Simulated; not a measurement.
# Monolayer T-CdBr2: surface electronic structure, part 2 of 2

Wanted: the bands by layer, the work function or ionisation potential, and valence spectra of monolayer T-CdBr2. Spin–orbit coupling is left out of the bands unless a step names it.

DFT, LDA, plane-wave PAW, default files, scalar-relativistic.

So far, gap on the k-mesh (eV): step 2 (the crystal that the slab is cut from) 2.56.

### 4. Layer-resolved bands, DOS and potential

The main run: bands along the zone's path, the projected DOS and the planar potential.

File input.yaml:

```yaml
crystal:
  lattice:
    - [3.95, 0.0, 0.0]
    - [-1.975, 3.420800345, 0.0]
    - [0.0, 0.0, 18.1116666666]
  atoms:
    - { symbol: Br, position: [0.3333333333, 0.6666666667, 0.5835913544] }
    - { symbol: Cd, position: [0.6666666667, 0.3333333333, 0.5] }
    - { symbol: Br, position: [0.0, 0.0, 0.4164086456] }
kpoints:
  mp_grid: { grid: [12, 12, 1] }
scf:
  occupations: { method: fermi_dirac, width: 0.02 }
  n_extra_bands: 8
hamiltonian:
  xc: lda
  pseudopotentials: { kind: paw }
output:
  forces: true
  write_potential: true
  volumetric_format: []
  efg: { contact_densities: true }
  dos:
    projected: true
    de: 0.05
    e_range: [-30, 12]
    method: { smearing: { sigma: 0.12, scheme: gaussian } }
  eigenstates:
    kpoints:
      - [0.33333333, 0.33333333, 0.0]
      - [0.31666667, 0.31666667, 0.0]
      - [0.3, 0.3, 0.0]
      - [0.28333333, 0.28333333, 0.0]
      - [0.26666667, 0.26666667, 0.0]
      - [0.25, 0.25, 0.0]
      # [... 40 more points ...]
      - [0.36666667, 0.26666667, 0.0]
      - [0.35, 0.3, 0.0]
    e_range: [-8.0, 6.0]
    unfold:
      supercell_matrix: [[1, 0, 0], [0, 1, 0], [0, 0, 1]]
      layers:
        axis: 3
        edges: [0.193246, 0.435573, 0.457049, 0.542951, 0.564427, 0.806754]
```

Run with:

```sh
> dft run input.yaml --threads 2 --pin off --max-ram 4096MiB --backend cpu --events-out ev --progress --plain --runs-dir out
```

Numbers of over 12 decimals in the logs are rounded to 6 here.

The log of the run:

```text
[...]
Crystal: 3 atoms, lattice volume = 244.728 Å³
Basis set: ecut = 420 eV, 4825 PW (Γ)
Bands: 25, of which v1, the nominal top of the filled ones, is band 17 counted from 1 (16 counted from 0)
Symmetry: 12 space group operations
[...]
k-points: 19 of 144
[...]
SCF iter   1: F=—  HF=-13507.975453 eV  |F-HF|=—  |Δ(HF+E_count)|=         —  Δρ=3.96e-3  dr2=2.69e-2  ethr=1.77e-3  ⟨swp⟩=10.5  Hψ=3056  notcnv=0
[...]
SCF iter   6: F=-13507.967597 eV  HF=-13507.967597 eV  |F-HF|=5.15e-9  |Δ(HF+E_count)|=   8.17e-8  Δρ=4.84e-6  dr2=5.92e-8  ethr=2.94e-10  ⟨swp⟩=18.1  Hψ=4300  notcnv=0
SCF 1 converged in 6 iterations: F = -13507.967597 eV  dr2 = 5.92e-8
[...]
SCF converged after 6 iterations
Free energy (F): -13507.967597 eV
[...]
Internal energy: -13507.967597 eV  (E = F + TS)
E sigma→0 (E₀):  -13507.967597 eV
Fermi energy:    -1.702417 eV
[...]
--- Forces (eV/Å), atoms counted from 1 ---
  atom   1  Br     0.00000000    -0.00000000     0.04776412
  atom   2  Cd    -0.00000000    -0.00000000     0.00000000
  atom   3  Br     0.00000000     0.00000000    -0.04776412
  max |Σ_I F_I| component: 6.94e-18 eV/Å
[...]
atom   1  Br V_zz =    -6.799191   η = 0.0000   by run symmetry: allowed
            electrostatic potential = -4899.202007 V   contact ρ = 291868.648632 e/Å³
  atom   2  Cd V_zz =    +1.184692   η = 0.0000   by run symmetry: allowed
            electrostatic potential = -7694.293589 V   contact ρ = 1031696.137967 e/Å³
  atom   3  Br V_zz =    -6.799191   η = 0.0000   by run symmetry: allowed
            electrostatic potential = -4899.202007 V   contact ρ = 291868.648632 e/Å³
--- Band table (eV; the first three rows and the last of 19) ---
  k-point 0: bands = [... 13 lower, -3.8687, -3.8687, -3.3609, -3.3609, -0.0871, 1.7417, 3.6745, 3.6756, ... 4 higher]
  k-point 1: bands = [... 13 lower, -4.0794, -3.9472, -3.5652, -3.3669, 0.1624, 2.0408, 3.6523, 3.7387, ... 4 higher]
  k-point 2: bands = [... 13 lower, -4.1513, -4.0575, -3.9808, -3.3863, 0.6641, 2.5863, 3.5313, 3.9235, ... 4 higher]
  k-point 18: bands = [... 13 lower, -5.7348, -5.3858, -3.7891, -3.7891, 1.1809, 4.2078, 4.2078, 5.6930, ... 4 higher]
```

The job ended after 9.7 s (2 threads of Arm Neoverse V1, shared host; peak memory 0.52 GiB).

Numbers from this step:

- free energy: -13507.9676 eV
- Fermi energy: -1.702 eV

A(k,E), total over k along the path and E. Zero: valence-band maximum.

Ten even steps from '_' (0.01 eV⁻¹) to '@' (4.44 eV⁻¹), each cell a mean:
```
________________..--..________::----------------::__________
____________________::--::----..____________________________
::::..........__________..______________________________..::
............::::--..____________--------::..______::--::....
__________________::--..__..--::__________::----::..________
______________________::--::________________________________
____________________________________________________________
____________________________________________________________
____________________________________________________________
____________________________________________________________
____________________....::........__________________________
++++========++**######%%@@%%##**====++++**************++++++
..::::----========%%@@%%##%%@@@@@@##--....__________..::::..
____..----::..++**::__________::----++**********++--::..____
====------++++::__________________::--..__......::--==++====
******==--::__________________________----..________..==****
______________..::::----------::::..______::--------::..____
------------::::..______________..::::--------::::::--------
____________________________________________________________
____________________________________________________________
____________________________________________________________
____________________________________________________________
```
Columns: k along the path (Å⁻¹) from 0 to 2.51; rows upwards: E (eV) from -6.04 to 6.13.

A(k,E), top over k along the path and E. Zero: valence-band maximum.

Ten even steps from '0' (0.00 eV⁻¹) to '9' (1.48 eV⁻¹), each cell a mean:
```
000000001210000233222222200000
000000000022222000000000000000
111111000000100000000000000011
111111122000000022221000012211
000000000121012200000122200000
000000000001210000000000000000
000000000000000000000000000000
000000000000000000000000000000
000000000000000000000000000000
000000000000000000000000000000
000000000011221110000000000000
544334567779997644556666665545
122334444798789997310000001221
001332146200000233566655532100
443234520000000002200011134444
555431000000000000022100001355
000000011222222211000233322100
222222211000000001222222222222
000000000000000000000000000000
000000000000000000000000000000
000000000000000000000000000000
000000000000000000000000000000
```
Columns: k along the path (Å⁻¹) from 0 to 2.51; rows upwards: E (eV) from -6.04 to 6.13.

A(k,E), middle over k along the path and E. Zero: valence-band maximum.

Values in eV⁻¹, 12 rows by 16 columns, each cell a mean:
```
0.02 0.02 0.02 0.02 0.08 0.16 0.08 0.13 0.17 0.22 0.23 0.23 0.23 0.09 0.01 0.02
0.35 0.33 0.33 0.31 0.17 0.03 0.10 0.05 0.07 0.27 0.18 0.04 0.03 0.07 0.29 0.35
0.02 0.02 0.02 0.03 0.13 0.26 0.25 0.26 0.23 0.07 0.17 0.31 0.34 0.28 0.06 0.02
0.01 0.01 0.01 0.01 0.01 0.01 0.03 0.02 0.01 0.01 0.01 0.01 0.01 0.01 0.01 0.01
0.01 0.01 0.01 0.01 0.01 0.01 0.01 0.01 0.01 0.01 0.01 0.01 0.01 0.01 0.01 0.01
0.02 0.02 0.02 0.02 0.02 0.05 0.08 0.07 0.04 0.03 0.03 0.03 0.03 0.03 0.02 0.02
0.38 0.37 0.35 0.41 0.43 0.58 0.56 0.58 0.53 0.40 0.33 0.33 0.35 0.35 0.36 0.38
0.11 0.18 0.30 0.37 0.32 0.08 0.04 0.05 0.18 0.33 0.32 0.36 0.38 0.38 0.25 0.11
0.52 0.44 0.29 0.10 0.04 0.05 0.05 0.05 0.04 0.09 0.22 0.21 0.16 0.20 0.37 0.51
0.30 0.30 0.30 0.31 0.32 0.33 0.32 0.32 0.32 0.32 0.31 0.32 0.35 0.32 0.30 0.30
0.02 0.02 0.02 0.01 0.01 0.01 0.01 0.01 0.01 0.01 0.01 0.02 0.03 0.03 0.02 0.02
0.00 0.00 0.00 0.00 0.00 0.00 0.00 0.00 0.00 0.00 0.00 0.00 0.00 0.00 0.00 0.00
```
Columns: k along the path (Å⁻¹) from 0 to 2.51; rows upwards: E (eV) from -6.04 to 6.13.

Peaks of A(k,E) at the labelled points: for each region the eleven nearest the zero at most, each over 6 % of that point's highest, and the highest may be left out; weight and spread sum the levels within three half widths or 0.3 eV, so near peaks share levels. Peaks of the spectral function, the first 40 of 54 rows:

```tsv
point	weight on	E (eV)	A (1/eV)	weight near the peak	rms spread of levels (eV)
K	total	-3.72	4.017	1	0
K	total	-2.38	8.106	2	0
K	total	-2.02	4.392	1	0
K	total	-0.42	7.929	2	0
K	total	4.54	3.982	1	0
K	top	-3.72	0.955	0.237	0
K	top	-2.38	2.27	0.556	0
K	top	-2.02	1.56	0.363	0
K	top	-0.42	2.466	0.622	0
K	top	4.54	0.985	0.247	0
K	middle	-3.72	1.282	0.32	0
K	middle	-2.38	2.257	0.566	0
K	middle	-2.04	0.444	0.082	0
K	middle	-0.42	1.711	0.432	0
K	middle	4.54	1.527	0.384	0
Γ	total	-3.18	3.99	1	0
Γ	total	-0.78	4.681	3	0.131
Γ	total	-0.5	8.405	3	0.131
Γ	total	0	8.197	2	0
Γ	total	3.28	3.987	1	0
Γ	total	5.1	3.994	1	0
Γ	top	-3.18	0.933	0.233	0
Γ	top	-0.78	1.424	1.012	0.127
Γ	top	-0.5	2.992	1.012	0.127
Γ	top	0	2.864	0.699	0
Γ	top	3.28	0.958	0.24	0
Γ	top	5.1	1.203	0.301	0
Γ	middle	-3.18	1.578	0.397	0
Γ	middle	-0.78	0.942	0.411	0.139
Γ	middle	-0.5	0.856	0.411	0.139
Γ	middle	0	1.18	0.289	0
Γ	middle	3.28	1.181	0.297	0
Γ	middle	5.1	0.726	0.182	0
M	total	-3.78	4.009	1	0
M	total	-3	4.03	1	0
M	total	-1.5	7.178	2	0.026
M	total	-0.28	4.758	2	0.085
M	total	-0.12	4.753	2	0.085
M	total	3.78	3.989	1	0
M	total	6	3.987	1	0
```

The DOS has structure finer than the step of the table below, so its rows give means over 1 eV, whole bins alone (the curve runs from -15.7 to 8.68 eV). Peaks (eV: height): total -13.3: 11.5, -6.6: 22.6, -1.5: 5.19, -0.2: 8.07; Br 4p -3.7: 2.70, -1.5: 4.96, -0.2: 7.65, 4.4: 1.16; Cd 4d -6.6: 21.9; Cd 5s -13.7: 0.317, -3.7: 1.40, 4.4: 1.85; Cd 5p* 6.3: 2.62, 6.9: 3.17, 7.8: 3.98, 8.6: 5.43.

* holds the states left over by the projection beside any projected weight of its own. The DOS by E, zero at the valence-band maximum; means over each step; values in states/eV/cell:

```tsv
E (eV)	total	Br 4p	Cd 4d	Cd 5s	Cd 5p*	Br 4s
-15	0	0	0	0	0	0
-14	1.17	0.00802	0.00820	0.129	2.6e-4	1.02
-13	2.83	0.00973	0.0654	0.0349	6.0e-4	2.71
-12	0	0	0	0	0	0
-11	0	0	0	0	0	0
-10	0	0	0	0	0	0
-9	0	0	0	0	0	0
-8	0	0	0	0	0	0
-7	9.09	0.313	8.70	0.0106	0.00977	0.0601
-6	0.907	0.0137	0.883	5.9e-4	5.1e-4	0.00924
-5	0	0	0	0	0	0
-4	1.25	0.776	0.0389	0.395	0.00715	0.0354
-3	1.65	1.32	0.0330	0.191	0.0370	0.0623
-2	2.56	2.42	0.0437	0.00636	0.0873	0.00528
-1	3.20	3.07	0.0612	0.00556	0.0633	0.00466
0	3.34	3.16	0.157	9.1e-4	0.0154	0.00142
1	0	0	0	0	0	0
2	0	0	0	0	0	0
3	0.0480	0.0138	6.8e-5	0.0262	0.00212	0.00578
4	1.72	0.572	0.00149	0.944	0.144	0.0621
5	0.310	0.0805	1.3e-4	0.128	0.0974	0.00431
6	1.14	0.0261	2.1e-4	0.0209	1.09	0.00300
7	2.00	0.0389	3.8e-4	0.0121	1.95	0.00148
8	3.83	0.0519	6.4e-4	0.00459	3.77	8.9e-4
```

Sums over each group's atoms; a table of it gives point samples, which can step over narrow peaks. DOS of the group against E, zero at the valence-band maximum; values in states/eV:

```tsv
E (eV)	layer 2: Cd 4d	layer 1: Br 4p	layer 3: Br 4p	layer 2: Cd 5s	layer 1: Br 4s	layer 3: Br 4s
-14	3.8e-4	0.00166	0.00166	0.0965	0.205	0.205
-12	0	0	0	0	0	0
-10	0	0	0	0	0	0
-8	0	0	0	0	0	0
-6	5.0e-5	0	0	0	0	0
-4	0.0168	0.140	0.140	0.146	0.00366	0.00366
-2	0.0390	0.965	0.965	0.00726	0.00204	0.00204
0	0.147	1.37	1.37	4.8e-4	4.2e-4	4.2e-4
2	0	0	0	0	0	0
4	0.00192	0.293	0.293	0.993	0.0341	0.0341
6	2.9e-4	0.0180	0.0180	0.0294	0.00223	0.00223
8	7.0e-4	0.0214	0.0214	0.00391	3.6e-4	3.6e-4
```

Simulated valence spectra by photon energy, shown to 13 eV, since a deeper line would dwarf them at some energies; the 100 % can be that line's tail at the edge; this run's widths, added to any smearing of the DOS itself: Gaussian 0.1 eV, Lorentzian 0.05 eV plus 0.03 an eV of depth. Intensity against binding energy, zero at the valence-band maximum; values in % of the maximum within 13 eV:

```tsv
binding energy (eV)	100 eV	1486.7 eV	5414.7 eV	8047.8 eV
-1	0.114	0.174	0.325	0.419
0	4.12	8.37	16.4	20.5
1	2.85	6.30	13.0	16.5
2	2.95	6.37	13.1	16.7
3	1.93	3.51	7.98	11.0
4	1.38	1.92	4.55	6.77
5	1.08	1.12	1.35	1.55
6	6.41	6.41	6.56	6.70
7	52.6	52.9	53.0	52.9
8	1.95	1.95	2.15	2.34
9	0.668	0.651	0.934	1.22
10	0.431	0.396	0.855	1.33
11	0.470	0.395	1.30	2.23
12	1.00	0.777	3.39	6.09
```

Maxima picked by a test of local sharpness, so broad peaks and shoulders can be missing; peaks within 0.45 eV of a curve's cut are left out. Valence peaks, by row:

```tsv
photon energy (eV)	binding energy (eV)	height (% of the maximum within 13 eV)	main shell	its share (%)
100	13.39	26.88	Br 4s	96.58
100	6.691	100	Cd 4d	98.78
100	3.641	5.316	Br 4p	41.58
100	1.491	5.57	Br 4p	89.87
100	0.2415	10.88	Br 4p	75.6
1487	13.39	20.07	Br 4s	95.44
1487	6.691	100	Cd 4d	98.27
1487	3.641	7.981	Br 4p	66.61
1487	1.491	12.62	Br 4p	95.39
1487	0.2415	22.42	Br 4p	88.22
5415	13.39	98.12	Br 4s	98.29
5415	6.691	100	Cd 4d	94.75
5415	3.641	21.63	Br 4p	51.65
5415	2.541	12.1	Br 4p	91.99
5415	1.491	26.28	Br 4p	96.27
5415	0.2415	44.26	Br 4p	93.89
8048	13.39	179	Br 4s	98.6
8048	6.691	100	Cd 4d	91.79
8048	3.641	33.27	Br 4p	42.48
8048	2.541	15.44	Br 4p	91.18
8048	1.491	33.37	Br 4p	95.95
8048	0.2415	55.36	Br 4p	94.99
```

From the valence-band maximum. The planar mean, electrostatic potential by z:

```tsv
z (Å)	planar mean, electrostatic potential (eV)
0.0	7.34
0.5	7.34
1.0	7.34
1.5	7.34
2.0	7.34
2.5	7.34
3.0	7.34
3.5	7.34
4.0	7.34
4.5	7.34
5.0	7.33
5.5	7.28
6.0	7.02
6.5	5.81
7.0	-0.306
7.5	-6.25
8.0	-3.99
8.5	-1.53
9.0	-2.92
9.5	-1.85
10.0	-2.87
10.5	-6.39
11.0	-2.28
11.5	5.13
12.0	6.88
12.5	7.25
13.0	7.32
13.5	7.34
14.0	7.34
14.5	7.34
15.0	7.34
15.5	7.34
16.0	7.34
16.5	7.34
17.0	7.34
17.5	7.34
```

Shapes are the site's partial DOS without matrix elements, which overweights lines from ligand s bands. Intensity against emission energy less the core level's binding energy, zero at the valence-band maximum; read off at these points; values in % of the unpolarised maximum:

```tsv
emission energy less the core level's binding energy (eV)	Br K-beta valence	Br K-beta valence, E along x	Br K-beta valence, E along y	Br K-beta valence, E along z	Br L3-N1
-15.0	1.51	1.47	1.47	1.59	19.9
-14.0	1.84	1.77	1.77	1.99	66.8
-13.0	2.17	2.10	2.10	2.30	79.4
-12.0	2.53	2.51	2.51	2.55	23.2
-11.0	3.09	3.12	3.12	3.04	9.22
-10.0	3.99	4.06	4.06	3.84	4.87
-9.0	5.47	5.62	5.62	5.17	3.10
-8.0	8.13	8.44	8.44	7.53	2.45
-7.0	12.2	12.7	12.7	11.3	3.26
-6.0	15.8	16.3	16.3	14.8	2.34
-5.0	23.4	24.2	24.2	21.7	1.56
-4.0	41.0	42.4	42.4	38.2	2.64
-3.0	63.7	65.4	65.4	60.4	2.99
-2.0	86.8	88.2	88.2	84.1	1.26
-1.0	99.9	97.1	97.1	106	0.821
-0.7	98.9	94.8	94.8	107	0.728
0.0	81.5	77.2	77.2	90.1	0.544
1.0	42.3	40.5	40.5	45.9	0.384
```

Sums over each group's atoms; left-over states aren't shared out by site. Site centres, by row:

```tsv
group	element	shell	occupied states	centre of occupied part (eV)	centre up to the window's top (eV)
layer 1	Br	4s	1.958	-13.02	-12.69
layer 1	Br	4p	5.546	-1.594	-1.164
layer 2	Cd	5s	0.7744	-5.725	0.2335
layer 2	Cd	4d	9.99	-6.591	-6.588
layer 3	Br	4s	1.958	-13.02	-12.69
layer 3	Br	4p	5.546	-1.594	-1.164
```

Shapes are the site's partial DOS without matrix elements, which overweights lines from ligand s bands. Emission peaks, by row:

```tsv
line	energy (eV)	height (%)
Br K-beta valence	-0.9415	100
Br K-beta valence, E along x	-1.141	97.3
Br K-beta valence, E along y	-1.141	97.3
Br K-beta valence, E along z	-0.7415	107.4
Br L3-N1	-13.39	100
```

The spectra weight each projected shell by its atomic cross section (Dirac–Hartree–Slater) and angular factor, for linear light with the analyser at 0° from the polarisation. Broadening, on top of any smearing of the DOS itself: a Gaussian of 0.1 eV and a Lorentzian of 0.05 eV plus 0.03 times the binding energy (full widths), Fermi edge at 300 K. Each atom is damped by exp[−depth/(λ cos θ)], θ = 0° from the normal, λ from the universal curve. Curves are cut 10 eV under the photon energy, above any shell that the free atom's threshold puts out of reach, or at the lower edge of the window: 15.7 eV at 100 eV, 15.7 eV at 1486.7 eV, 15.7 eV at 5414.7 eV and 15.7 eV at 8047.8 eV. A star in tables and legends marks shells that hold the states left over by the projection (0.8 % of the filled ones), a stand-in for orbitals that the files don't project on. Dipole terms alone, which is rough above 3 keV; no background, satellites or final-state effects.

How the area divides among the shells (%):

```tsv
shell	100 eV	1486.7 eV	5414.7 eV	8047.8 eV
Br 4s	22.0	14.8	39.2	50.7
Br 4p	11.6	25.4	28.1	25.1
Cd 5s	1.1	0.8	2.6	3.5
Cd 4d	65.2	58.9	29.9	20.5
```

Regions along c: top from 10.2 to 14.6 Å, middle from 8.3 to 9.8 Å.

States with weight above 0.08 nearest the zero at K of the zone, within the window kept, -3.8 to 6.1 eV (levels that the program groups as degenerate share a row):

```tsv
E (eV)	weight, total	weight, top	weight, middle
-3.72	1.00	0.24	0.32
-2.37	2.00	0.56	0.57
-2.02	1.00	0.36	0.08
-0.43	2.00	0.62	0.43
4.54	1.00	0.25	0.38
```

States with weight above 0.08 nearest the zero at Γ of the zone, within the window kept, -3.8 to 6.1 eV (levels that the program groups as degenerate share a row):

```tsv
E (eV)	weight, total	weight, top	weight, middle
-3.18	1.00	0.23	0.40
-0.79	1.00	0.29	0.22
-0.51	2.00	0.72	0.19
0.00	2.00	0.70	0.29
3.27	1.00	0.24	0.30
5.10	1.00	0.30	0.18
```

States with weight above 0.08 nearest the zero at M of the zone, within the window kept, -3.8 to 6.1 eV (levels that the program groups as degenerate share a row):

```tsv
E (eV)	weight, total	weight, top	weight, middle
-3.77	1.00	0.24	0.34
-3.00	1.00	0.30	0.21
-1.54	1.00	0.32	0.17
-1.48	1.00	0.30	0.24
-0.28	1.00	0.28	0.27
-0.12	1.00	0.37	0.12
3.78	1.00	0.24	0.38
6.00	1.00	0.27	0.27
```

The largest force component on a free atom is 0.048 eV/Å, a little over the usual target of 0.03 eV/Å.

### 5. Summary of results

```yaml
ionisation_potential: 7.34 eV
electron_affinity_kohn_sham: 4.07 eV
```

**Reading.** The valence top of monolayer T-CdBr2 lies 7.34 eV below the vacuum and the lowest empty level 4.07 eV. The gap on the path is direct at Γ. The scalar-relativistic gap is 0.72 eV wider than in the crystal as given, the usual direction, since the bands that disperse along the stacking narrow in few sheets; relaxation of the sheet may add to it. At 1486.7 eV the valence spectrum has its highest listed peak within 13 eV at 6.7 eV (Cd 4d). The shell named is the one with most of the intensity, cross sections included, not always the one with most states there. In the main run, from 1486.7 eV towards hard X-rays the Br 4s share grows by 36 points, as its cross section falls more slowly with photon energy than those of the shells it gains on. The in-plane lattice is the parent's, not this functional's own, and band edges are sensitive to such strain. Semilocal functionals put filled localised shells such as Cd 4d too near the top of the filled states. Spin–orbit coupling is left out, which matters for the heavy atoms here. The affinity uses the Kohn–Sham gap, which is too small, so the true affinity is lower and the true ionisation potential usually higher.

[Logs are printed without paths, hosts, clocks, repeated set-up lines and the standing remarks that a program may print on its own settings, such as how far it seeks lower states.]

[Hosts, paths, dates, database ids (printed as entryN), source tags and the programs' standing remarks are cut or masked in the printed files.]

[Maps of the electrostatic potential energy from the program leave out the sawtooth potential of an applied field or a dipole correction, so their vacuum need not be flat; work functions include it.]
